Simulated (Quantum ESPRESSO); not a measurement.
**Collinear magnetic orders of LaMnO3 with Quantum ESPRESSO**

Aim: find out which collinear order of LaMnO3 costs least.

Main program and level: Quantum ESPRESSO 7.5; LDA; plane waves with GBRV 1.5 LDA potentials, no spin-orbit coupling.

## (1) Starting point

The structure is trigonal, space group R-3c (No. 167). Conventional cell: a = 5.501 Å, b = 5.501 Å, c = 13.276 Å, α = 90.00°, β = 90.00°, γ = 120.00°. Nearest to La lie 12 O at 2.44 to 3.06 Å. Mn has 6 O at 1.96 Å nearest. Nearest to O lie 2 Mn at 1.96 Å and 4 La at 2.44 to 3.06 Å. Farther neighbours and most contacts between anions are not listed.

The cell comes from the Crystallography Open Database.

## (2) Start 1: ferro ++

The signs are those of the starting moments on the seeded atoms, the atoms that are given a moment.

Input file pw.in:

```
&CONTROL
  calculation = 'scf'
  prefix = 'pwscf'
  outdir = './tmp'
  pseudo_dir = './pseudo'
  disk_io = 'nowf'
/
&SYSTEM
  ibrav = 0
  nat = 10
  ntyp = 3
  ecutwfc = 40
  ecutrho = 280
  nbnd = 62
  occupations = 'smearing'
  smearing = 'fd'
  degauss = 0.00367493
  nspin = 2
  starting_magnetization(1) = 0
  starting_magnetization(2) = 0.3
  starting_magnetization(3) = 0
/
&ELECTRONS
  conv_thr = 2d-08
  electron_maxstep = 150
  mixing_beta = 0.3
/
ATOMIC_SPECIES
La    138.9055 la_lda_v1.uspp.F.UPF
Mn     54.9380 mn_lda_v1.5.uspp.F.UPF
O      15.9990 o_lda_v1.2.uspp.F.UPF
CELL_PARAMETERS angstrom
   2.7504000000    1.5879441804    4.4253333333
  -2.7504000000    1.5879441804    4.4253333333
   0.0000000000   -3.1758883608    4.4253333333
ATOMIC_POSITIONS crystal
La      0.7500000000    0.7500000000    0.7500000000
La      0.2500000000    0.2500000000    0.2500000000
Mn      0.0000000000    0.0000000000    0.0000000000
Mn      0.5000000000    0.5000000000    0.5000000000
O       0.8067000000    0.6933000000    0.2500000000
O       0.2500000000    0.8067000000    0.6933000000
O       0.6933000000    0.2500000000    0.8067000000
O       0.1933000000    0.3067000000    0.7500000000
O       0.7500000000    0.1933000000    0.3067000000
O       0.3067000000    0.7500000000    0.1933000000
K_POINTS automatic
4 4 4 0 0 0
```

Launch:

```
OMP_NUM_THREADS=1 mpirun -n 4 pw.x -nk 4 -in pw.in > pw.out
```

The log of the run:

```text
Program PWSCF v.7.5 starts

     Message from routine setup:
     using ibrav=0 with symmetry is DISCOURAGED, use correct ibrav instead

     K-points division:     npool     =       4
     Subspace diagonalization in iterative solution of the eigenvalue problem:

     G-vector sticks info
     --------------------
     sticks:   dense  smooth     PW     G-vecs:    dense   smooth      PW
     Sum        2061    1167    349                61977    26739    4297

     Using Slab Decomposition

     bravais-lattice index     =            0
     lattice parameter (alat)  =      10.2933  a.u.
     unit-cell volume          =     782.5731 (a.u.)^3
     number of atoms/cell      =           10
     number of atomic types    =            3
     number of electrons       =        88.00
     number of Kohn-Sham states=           62
     kinetic-energy cutoff     =      40.0000  Ry
     charge density cutoff     =     280.0000  Ry
     scf convergence threshold =      2.0E-08
     mixing beta               =       0.3000
     number of iterations used =            8  plain     mixing
     Exchange-correlation= SLA  PZ   NOGX NOGC
                           (   1   1   0   0   0   0   0)

     celldm(1)=  10.293344  celldm(2)=   0.000000  celldm(3)=   0.000000
     celldm(4)=   0.000000  celldm(5)=   0.000000  celldm(6)=   0.000000

     crystal axes: (cart. coord. in units of alat)
               a(1) = (   0.504938   0.291526   0.812435 )
               a(2) = (  -0.504938   0.291526   0.812435 )
               a(3) = (   0.000000  -0.583052   0.812435 )

     reciprocal axes: (cart. coord. in units 2 pi/alat)
               b(1) = (  0.990220  0.571704  0.410289 )
               b(2) = ( -0.990220  0.571704  0.410289 )
               b(3) = ( -0.000000 -1.143408  0.410289 )

     PseudoPot. # 1 for La read from file:
     la_lda_v1.uspp.F.UPF
     Pseudo is Ultrasoft + core correction, Zval = 11.0
     Generated by new atomic code, or converted to UPF format
     Using radial grid of  995 points,  8 beta functions with:
                l(1) =   0
                l(2) =   0
                l(3) =   1
                l(4) =   1
                l(5) =   2
                l(6) =   2
                l(7) =   3
                l(8) =   3
     Q(r) pseudized with  8 coefficients,  rinner =    1.700   1.700   1.700
                                                       1.700   1.700   1.700
                                                       1.700

     PseudoPot. # 2 for Mn read from file:
     mn_lda_v1.5.uspp.F.UPF
     Pseudo is Ultrasoft + core correction, Zval = 15.0
     Generated by new atomic code, or converted to UPF format
     Using radial grid of  859 points,  6 beta functions with:
                l(1) =   0
                l(2) =   0
                l(3) =   1
                l(4) =   1
                l(5) =   2
                l(6) =   2
     Q(r) pseudized with  8 coefficients,  rinner =    0.950   0.950   0.950
                                                       0.950   0.950

     PseudoPot. # 3 for O  read from file:
     o_lda_v1.2.uspp.F.UPF
     Pseudo is Ultrasoft + core correction, Zval =  6.0
     Generated by new atomic code, or converted to UPF format
     Using radial grid of  737 points,  5 beta functions with:
                l(1) =   0
                l(2) =   0
                l(3) =   1
                l(4) =   1
                l(5) =   2
     Q(r) pseudized with  8 coefficients,  rinner =    0.900   0.900   0.900
                                                       0.900   0.900

     atomic species   valence    mass     pseudopotential
     La               11.00   138.90550     La( 1.00)
     Mn               15.00    54.93800     Mn( 1.00)
     O                 6.00    15.99900     O ( 1.00)

     Starting magnetic structure
     atomic species   magnetization
     La              0.000
     Mn              0.300
     O               0.000

     12 Sym. Ops., with inversion, found ( 6 have fractional translation)

   Cartesian axes

     site n.     atom                  positions (alat units)
         1        La     tau(   1) = (  -0.0000000   0.0000000   1.8279777  )
         2        La     tau(   2) = (   0.0000000   0.0000000   0.6093259  )
         3        Mn     tau(   3) = (   0.0000000   0.0000000   0.0000000  )
         4        Mn     tau(   4) = (   0.0000000   0.0000000   1.2186518  )
         5        O      tau(   5) = (   0.0572600   0.2915262   1.4217604  )
         6        O      tau(   6) = (  -0.2810991  -0.0961745   1.4217604  )
         7        O      tau(   7) = (   0.2238391  -0.1953517   1.4217604  )
         8        O      tau(   8) = (  -0.0572600  -0.2915262   1.0155432  )
         9        O      tau(   9) = (   0.2810991   0.0961745   1.0155432  )
        10        O      tau(  10) = (  -0.2238391   0.1953517   1.0155432  )

     number of k points=    13  Fermi-Dirac smearing, width (Ry)=  0.0037
                       cart. coord. in units 2pi/alat
        k(    1) = (   0.0000000   0.0000000   0.0000000), wk =   0.0156250
        k(    2) = (  -0.0000000  -0.2858519   0.1025724), wk =   0.0937500
        k(    3) = (   0.0000000   0.5717039  -0.2051447), wk =   0.0468750
        k(    4) = (  -0.2475550  -0.1429260   0.2051447), wk =   0.0937500
        k(    5) = (  -0.2475550   0.7146298  -0.1025724), wk =   0.1875000
        [... 8 further k-points ...]

     Dense  grid:    61977 G-vectors     FFT dimensions: (  60,  60,  60)

     Smooth grid:    26739 G-vectors     FFT dimensions: (  48,  48,  48)

     Check: negative core charge=   -0.000026
     Generating pointlists ...
     new r_m :   0.1847 (alat units)  1.9008 (a.u.) for type    1
     new r_m :   0.1485 (alat units)  1.5281 (a.u.) for type    2
     new r_m :   0.1485 (alat units)  1.5281 (a.u.) for type    3

     Initial potential from superposition of free atoms

     starting charge      86.9426, renormalised to      88.0000

     negative rho (up, down):  8.433E-02 8.448E-02
     Starting wfcs are   90 randomized atomic wfcs

     Self-consistent Calculation

     iteration #  1     ecut=    40.00 Ry     beta= 0.30
     Davidson diagonalization with overlap
     ethr =  1.00E-02,  avg # of iterations =  2.0

     negative rho (up, down):  7.987E-02 8.154E-02

     total energy              =    -820.89678666 Ry
     estimated scf accuracy    <       3.14833792 Ry

     total magnetization       =     7.64 Bohr mag/cell
     absolute magnetization    =     7.74 Bohr mag/cell

     iteration #  2     ecut=    40.00 Ry     beta= 0.30
     Davidson diagonalization with overlap
     ethr =  3.58E-03,  avg # of iterations =  3.6

     negative rho (up, down):  7.694E-02 7.788E-02

     total energy              =    -821.57186520 Ry
     estimated scf accuracy    <       0.30583121 Ry

     total magnetization       =     7.38 Bohr mag/cell
     absolute magnetization    =     7.64 Bohr mag/cell

     iteration #  3     ecut=    40.00 Ry     beta= 0.30
     Davidson diagonalization with overlap
     ethr =  3.48E-04,  avg # of iterations =  4.7

     negative rho (up, down):  7.200E-02 7.285E-02

     total energy              =    -821.62583914 Ry
     estimated scf accuracy    <       0.05081143 Ry

     total magnetization       =     7.39 Bohr mag/cell
     absolute magnetization    =     7.56 Bohr mag/cell

     [... further iterations left out ...]

     iteration # 11     ecut=    40.00 Ry     beta= 0.30
     Davidson diagonalization with overlap
     ethr =  1.31E-08,  avg # of iterations =  3.7

     negative rho (up, down):  6.250E-02 6.556E-02

     total energy              =    -821.63399689 Ry
     estimated scf accuracy    <       0.00000631 Ry

     total magnetization       =     7.31 Bohr mag/cell
     absolute magnetization    =     7.43 Bohr mag/cell

     iteration # 12     ecut=    40.00 Ry     beta= 0.30
     Davidson diagonalization with overlap
     ethr =  7.17E-09,  avg # of iterations =  2.5

     negative rho (up, down):  6.252E-02 6.556E-02

     total energy              =    -821.63399788 Ry
     estimated scf accuracy    <       0.00000016 Ry

     total magnetization       =     7.31 Bohr mag/cell
     absolute magnetization    =     7.43 Bohr mag/cell

     iteration # 13     ecut=    40.00 Ry     beta= 0.30
     Davidson diagonalization with overlap
     ethr =  1.85E-10,  avg # of iterations =  4.9

     negative rho (up, down):  6.251E-02 6.556E-02

     total energy              =    -821.63399799 Ry
     estimated scf accuracy    <       0.00000008 Ry

     total magnetization       =     7.31 Bohr mag/cell
     absolute magnetization    =     7.43 Bohr mag/cell

     iteration # 14     ecut=    40.00 Ry     beta= 0.30
     Davidson diagonalization with overlap
     ethr =  9.50E-11,  avg # of iterations =  2.2

     negative rho (up, down):  6.251E-02 6.555E-02

     Magnetic moment per site  (integrated on atomic sphere of radius R)
     atom   1 (R=0.185)  charge=  6.4245  magn=  0.0160
     atom   2 (R=0.185)  charge=  6.4245  magn=  0.0160
     atom   3 (R=0.148)  charge= 11.9731  magn=  2.9345
     atom   4 (R=0.148)  charge= 11.9731  magn=  2.9345
     atom   5 (R=0.148)  charge=  5.3833  magn=  0.0727
     atom   6 (R=0.148)  charge=  5.3833  magn=  0.0727
     atom   7 (R=0.148)  charge=  5.3833  magn=  0.0727
     atom   8 (R=0.148)  charge=  5.3833  magn=  0.0727
     atom   9 (R=0.148)  charge=  5.3833  magn=  0.0727
     atom  10 (R=0.148)  charge=  5.3833  magn=  0.0727

     End of self-consistent calculation

     [... lines left out ...]
     the Fermi energy is    14.4690 ev

!    total energy              =    -821.63399801 Ry
     estimated scf accuracy    <          3.5E-09 Ry
     smearing contrib. (-TS)   =      -0.00167248 Ry
     internal energy E=F+TS    =    -821.63232552 Ry

     The total energy is F=E-TS. E is the sum of the following terms:
     one-electron contribution =    -290.88243615 Ry
     hartree contribution      =     202.65153016 Ry
     xc contribution           =    -193.99955587 Ry
     ewald contribution        =    -539.40186366 Ry

     total magnetization       =     7.31 Bohr mag/cell
     absolute magnetization    =     7.43 Bohr mag/cell

     convergence has been achieved in  14 iterations

=------------------------------------------------------------------------------=
   JOB DONE.
=------------------------------------------------------------------------------=
```

The job ended after 48 s (4 MPI ranks of Intel Xeon 6975P-C (Granite Rapids), shared host; peak memory 0.81 GiB).

Spin moment in the atom's sphere by atom:

| atom | spin moment in the atom's sphere (μB) |
| --- | --- |
| La1 | 0.02 |
| La2 | 0.02 |
| Mn3 | 2.93 |
| Mn4 | 2.93 |
| O5 | 0.07 |
| O6 | 0.07 |
| O7 | 0.07 |
| O8 | 0.07 |
| O9 | 0.07 |
| O10 | 0.07 |

Read from the output:

```yaml
smearing_term_ts: 0.02276 eV
magnetization: 7.311 μB
absolute_magnetization: 7.427 μB
final_state: ferromagnetic
```

(Continued in part 2 of 2.)

[Logs and program files are shortened in this print: banners, set-up blocks, solver, clock and traceback lines can be left out without a mark of their own.]

[Logs are printed without paths, hosts, clocks, repeated set-up lines and the standing remarks that a program may print on its own settings, such as how far it seeks lower states.]

[Hosts, paths, dates, database ids (printed as entryN), source tags and the programs' standing remarks are cut or masked in the printed files.]

[Where a cell is said to come from a database of computed structures, the database is the Materials Project.]
